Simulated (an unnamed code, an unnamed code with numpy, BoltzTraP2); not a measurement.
# CdCl2: band edges, effective masses and transport, part 4 of 4

Aim: where do the bands of CdCl2 have their extrema, how heavy are electrons and holes, and what Seebeck coefficient follows?

unnamed code; DFT PBEsol, scalar-relativistic, plane waves, PAW.

So far, gap on the ground-state mesh (eV): step 2 (a first look on a coarse mesh) 2.84; step 3 (relaxing the structure) 3.11; step 4 (tighter thresholds) 3.12; step 6 (effective masses) 3.12. Also hole density-of-states mass at 300 K (m_e): step 7 (transport from the interpolated bands) 4.84.

### Step 8. The same bands in BoltzTraP2

A public code on the same bands checks the own sums.

This step: DFT PBEsol, scalar-relativistic, plane waves, PAW; rigid bands, constant relaxation time (BoltzTraP2 26.3.1).

Launch:

```sh
$ btp2 -vv -n 2 interpolate -m 5 -e -0.13 -E 0.13 boltztrap.boltztrap
$ btp2 -vv -n 2 integrate interpolation.bt2 200:900:200
```

Numbers of over 12 decimals in the logs are rounded to 6 here.

Output:

```text
[... loader messages cut ...]
INFO    │ successfully loaded a VASP calculation
INFO    │ Fermi energy: 0.126977
INFO    │ Number of independent second-order linear response tensors: 6
INFO    │ Nvalence (before BANDANA) = 34.0
INFO    │ BANDANA output
INFO    │ 12 -0.011393 0.032218 True
INFO    │ 13 0.00419642 0.042616 True
INFO    │ 14 0.019037 0.065770 True
INFO    │ 15 0.024746 0.069582 True
INFO    │ 16 0.039331 0.069586 True
INFO    │ 17 0.184369 0.299040 True
INFO    │ Nvalence (after BANDANA chops off low and high lying bands) = 10.0
INFO    │ there are 304 irreducible k points in the input
INFO    │ 1520 irreducible k points have been requested
INFO    │ 2 unique rotations
INFO    │ 3040 total k points in the sphere
INFO    │ 1512 irreducible k points have been generated
INFO    │ the interpolation took 0.143 s
INFO    │ about to save the results to <dir>
INFO    │ saving the results took 0.0518 s
INFO    │ successfully loaded a BT2 calculation
INFO    │ Fermi energy: 0.126977
INFO    │ sucessfully loaded interpolation.bt2
INFO    │ rebuilding the bands took 0.14 s
INFO    │ computing the DOS took 0.0308 s
INFO    │ smoothing the DOS took 0.00105 s
INFO    │ Temperatures: [200. 400. 600. 800.]
INFO    │ Fermi level from DFT: 0.126977
INFO    │ Refined Fermi level: 0.126972
INFO    │ Intrinsic chemical potential for each T: [0.12697155 0.12697155 0.12697155 0.12697155]
INFO    │ Chemical potentials: [0.01217584 0.01249252 0.0128092  0.01312588 0.01344255 0.01375923
INFO    │  ...
INFO    │ computing the FD moments took 0.65 s
INFO    │ trace output file: interpolation.trace
INFO    │ conductivity/seebeck output file: interpolation.condtens
INFO    │ Hall coefficient output file: interpolation.halltens
INFO    │ JSON output file: interpolation.btj
```

Run time: 6.5 s. Hardware: 2 threads of Intel Xeon Platinum 8259CL at 2.50GHz (Skylake/Cascade Lake), shared host; peak memory 0.61 GiB.

Resolved: 1.6 or more steps of the interpolation mesh to the thermal or Fermi wavevector, and some 400 points in the thermal shell; interpolated between the rows of .condtens and .halltens to the stated doping; y agrees with x. Transport, by row, the first 40 of 48 rows:

```csv
T (K),"doping (cm^-3, + holes)",mu - E_VBM (eV),S x (uV/K),S z (uV/K),sigma/tau x (1/(Ω m s)),sigma/tau z (1/(Ω m s)),kappa_e/tau x (W/(m K s)),kappa_e/tau z (W/(m K s)),"R_H xyz, B along z (cm³/C)",resolved by the mesh
200,-1.00e21,3.826,-43.2,-3.2,5.56e19,4.34e19,1.87e14,1.98e14,-0.00518,no
200,-3.00e20,3.49,-95.8,-81.8,1.04e19,1.39e19,7.77e13,6.89e13,-0.0331,no
200,-1.00e20,3.31,-83.4,-76.7,4.49e18,5.37e18,3.39e13,2.97e13,-0.0903,no
200,-3.00e19,3.202,-86.1,-80,2.45e18,2.08e18,7.50e12,6.42e12,-0.171,no
200,-1.00e19,3.159,-167.7,-132.1,8.13e17,8.02e17,2.41e12,2.84e12,-0.54,no
200,-1.00e18,3.102,-431.3,-381.1,4.39e16,5.54e16,9.84e10,1.23e11,-10.1,no
200,1.00e18,0.0841,671.5,620.9,1.10e16,9.13e15,3.90e10,3.65e10,5.2,no
200,1.00e19,0.044,473.1,423.5,1.10e17,9.08e16,3.94e11,3.67e11,0.52,no
200,3.00e19,0.0242,378.3,330.9,3.36e17,2.69e17,1.19e12,1.11e12,0.173,no
200,1.00e20,4.00e-4,273.9,235.2,1.17e18,8.62e17,4.12e12,3.73e12,0.0517,no
200,3.00e20,-0.0262,178.1,163.1,3.73e18,2.36e18,1.38e13,1.11e13,0.0169,no
200,1.00e21,-0.0677,99.2,108.8,1.14e19,7.12e18,5.39e13,3.31e13,0.00435,no
400,-1.00e21,3.821,-29.9,-17.6,4.79e19,4.02e19,4.05e14,3.32e14,-0.0059,no
400,-3.00e20,3.478,-59.4,-67.5,1.43e19,1.43e19,1.83e14,1.38e14,-0.024,no
400,-1.00e20,3.3,-96.2,-87.8,5.84e18,5.65e18,5.79e13,4.69e13,-0.0671,no
400,-3.00e19,3.19,-130.9,-133,2.07e18,1.79e18,1.54e13,1.48e13,-0.2,no
400,-1.00e19,3.133,-226.2,-215.7,7.14e17,6.53e17,4.34e12,4.56e12,-0.592,no
400,-1.00e18,3.043,-432.9,-415.5,6.70e16,6.47e16,3.71e11,4.07e11,-6.37,no
400,1.00e18,0.211,761.8,744.3,1.10e16,7.20e15,8.39e10,5.24e10,4.4,yes
400,1.00e19,0.1315,563.6,546.3,1.10e17,7.18e16,8.44e11,5.25e11,0.44,yes
400,3.00e19,0.0932,469.2,452.4,3.29e17,2.15e17,2.54e12,1.57e12,0.146,yes
400,1.00e20,0.0502,366.6,351.3,1.10e18,7.08e17,8.51e12,5.17e12,0.0435,yes
400,3.00e20,0.0082,275.4,263.3,3.26e18,2.07e18,2.58e13,1.50e13,0.0141,yes
400,1.00e21,-0.0456,185.7,175.7,1.04e19,6.44e18,8.54e13,4.47e13,0.0038,no
600,-1.00e21,3.816,-33.4,-25.2,4.58e19,3.80e19,6.20e14,5.03e14,-0.00604,no
600,-3.00e20,3.471,-65.5,-66.8,1.59e19,1.46e19,2.43e14,1.97e14,-0.0217,no
600,-1.00e20,3.288,-114.5,-109.6,6.05e18,5.49e18,7.60e13,6.66e13,-0.0637,no
600,-3.00e19,3.17,-183.3,-184,1.94e18,1.73e18,2.32e13,2.08e13,-0.209,no
600,-1.00e19,3.097,-272.6,-269.1,6.66e17,6.02e17,7.13e12,6.71e12,-0.617,no
600,-1.00e18,2.97,-471.2,-464.7,6.64e16,6.10e16,6.72e11,6.49e11,-6.23,no
600,1.00e18,0.3575,822.7,803.6,9.82e15,5.92e15,9.96e10,5.30e10,3.72,yes
600,1.00e19,0.2384,624.5,605.5,9.81e16,5.92e16,1.00e12,5.35e11,0.371,yes
600,3.00e19,0.1813,530,511.1,2.94e17,1.77e17,3.01e12,1.60e12,0.123,yes
600,1.00e20,0.1181,427,408.3,9.78e17,5.87e17,1.00e13,5.31e12,0.0368,yes
600,3.00e20,0.0587,334.4,316,2.91e18,1.73e18,2.98e13,1.57e13,0.012,yes
600,1.00e21,-0.0121,237.4,218.8,9.39e18,5.47e18,9.62e13,4.96e13,0.00331,yes
800,-1.00e21,3.809,-41.5,-33.6,4.48e19,3.69e19,8.22e14,6.51e14,-0.00609,no
800,-3.00e20,3.462,-80.5,-78.7,1.62e19,1.44e19,2.97e14,2.48e14,-0.0211,no
800,-1.00e20,3.273,-138.1,-135.4,5.97e18,5.33e18,9.66e13,8.53e13,-0.0633,no
800,-3.00e19,3.143,-221.4,-220.3,1.88e18,1.68e18,2.91e13,2.58e13,-0.21,no
```

Where its mesh resolves the carriers it lies within 1 µV/K of the own sums, in the mean over directions.

### Step 9. Transport again, with the gap or the interpolation changed

Another number of star functions tests whether the interpolation has settled.

This step: DFT PBEsol, scalar-relativistic, plane waves, PAW (unnamed code with numpy post-processing).

This step gave:

| Property | Result |
| --- | --- |
| hole density-of-states mass at 300 K | 4.86 m_e, all valleys |
| electron density-of-states mass at 300 K | 0.411 m_e, all valleys; rough where light |

Mean of the diagonal. Seebeck coefficient against n-type doping:

```csv
n-type doping (cm^-3),600 K (μV/K),900 K (μV/K)
1.0e17,-667,-722
1.0e18,-469,-524
3.0e18,-376,-430
1.0e19,-275,-328
3.0e19,-188,-238
1.0e20,-,-
3.0e20,-,-85.9
1.0e21,-28.2,-42.8
```

Mean of the diagonal. The Seebeck coefficient by p-type doping:

```
p-type doping (cm^-3)  300 K (μV/K)  600 K (μV/K)  900 K (μV/K)
               1.0e17           904          1013          1065
               1.0e18           706           815           867
               3.0e18           611           720           772
               1.0e19           508           617           668
               3.0e19           414           522           574
               1.0e20           313           419           470
               3.0e20           227           327           376
               1.0e21           148           230           275
```

Settings: bands on 10×10×6 points, 638 star functions (2 a point), sums on 33×33×24; no shift of the gap.

For p-type 1e18 cm⁻³ at 900 K the Seebeck coefficient goes from 867 to 867 µV/K.

### Step 10. A request that does not fit

In this try the input is made faulty on purpose, to show what that does.

An input tried on the way.

This step: DFT PBEsol, scalar-relativistic, plane waves, PAW (unnamed code).

Contents of input.yaml:

```yaml
crystal:
  lattice:
    - [3.9863989715, -0.002952994, -0.0123379732]
    - [0.0034017409, 3.9863703628, -0.0073383875]
    - [0.0223665664, 0.0131692292, 5.6578467645]
  atoms:
    - { symbol: Cd, position: [0.8286922307, 0.1623457531, 0.9931400278] }
    - { symbol: Cl, position: [0.3283676878, 0.1622613062, 0.2507335] }
    - { symbol: Cl, position: [0.8288320815, 0.6625319407, 0.7355454722] }
kpoints:
  mp_grid: { grid: [6, 6, 6] }
hamiltonian:
  xc: pbesol
scf:
  occupations: { method: fixed }
output:
  forces: true
  stress: true
  eigenvalues: true
phonons:
  electrical_resistivity: { temperatures: [300] }
  qmesh: [2, 2, 2]
```

Launch:

```sh
$ dft run input.yaml --threads 2 --pin off --max-ram 5120MiB --backend cpu --events-out ev --progress --plain --runs-dir out
```

Output:

```text
Error: phonons.electrical_resistivity with scf.occupations: <method: fixed | width below 1e-15 eV> — under fixed occupations no state is partly filled, and the resistivity is of the states about the Fermi level of a metal; use a smeared scf.occupations method, or remove phonons.electrical_resistivity
```

Run time: 0.03 s. Hardware: 2 threads; peak memory 0.04 GiB.

The input was rejected at the start.

The program's message: “Error: phonons.electrical_resistivity with scf.occupations: <method: fixed | width below 1e-15 eV> — under fixed occupations no state is partly filled, and the resistivity is of the states about the F …”

The fault put into the input: a metal's resistivity asked of a crystal with a gap.

### Step 11. Another input tried, k-mesh 6×6×6

In this try the input is made faulty on purpose, to show what that does.

Edit input.yaml of step 10 so:

```diff
@@ -19,4 +19,2 @@
   eigenvalues: true
-phonons:
-  electrical_resistivity: { temperatures: [300] }
-  qmesh: [2, 2, 2]
+  eigenstates: { kpoints: [[0, 0, 0]], nscf_kmesh: { grid: [4, 4, 4] } }
```

Output:

```text
Error: inconsistent input (output.eigenstates.nscf_kmesh, output.eigenstates.kpoints): are both given — the table is made on a mesh or at listed k-points; remove one
```

Wall time 0.15 s (2 threads); peak memory 0.098 GiB.

The program refused the input before any cycle.

The program's message: “Error: inconsistent input (output.eigenstates.nscf_kmesh, output.eigenstates.kpoints): are both given — the table is made on a mesh or at listed k-points; remove one”

The fault put into the input: a mesh and a list of points at once; the table takes one of them.

### Step 12. Summary of results

| Quantity | Value |
| --- | --- |
| gap | 3.123 eV, direct |
| valence-band maximum | Γ |
| conduction-band minimum | Γ |
| electron masses (mₑ) | 0.389, 0.389, 0.431 |
| hole masses along [100], from the top branch down (mₑ) | 8.27, 0.589, 1.63 |
| hole masses along [001], from the top branch down (mₑ) | 2.5, 2.5, 0.645 |
| Seebeck coefficient at 300 K, p-type 1e19 cm⁻³ (x, y, z) | 510, 510, 499 µV/K |

In words: CdCl2 has a direct gap of 3.12 eV at this level, from Γ to Γ, with conductivity masses of 0.40 mₑ (from the curvature) for electrons and 2.7 mₑ (thermal average) for holes. The conduction valley is nearly isotropic. The valence top is 2-fold degenerate, so holes have several branches whose masses depend on direction. BoltzTraP2 and the finer own interpolation differ by 1 µV/K in the median over 6 shared points, 1 at most. Between 1e17 and 1e18 cm⁻³ the Seebeck coefficient of holes falls by 198 µV/K, the (k/e) ln 10 = 198 µV/K a decade of a non-degenerate gas. Holes in wide-gap halides tend to trap themselves and hop, and such crystals are hard to dope, so the p-type rows are formal. Semilocal functionals usually give gaps that are too small, and light masses that are too light along with them. Spin–orbit coupling is left out, which can shift and split bands of the heavier elements. The relaxation ended in space group C2.

[Launcher and loader lines and one remark on files are left out of these logs.]

[Logs are printed without paths, hosts, clocks, repeated set-up lines and the standing remarks that a program may print on its own settings, such as how far it seeks lower states.]

[Hosts, paths, dates, database ids (printed as entryN), source tags and the programs' standing remarks are cut or masked in the printed files.]
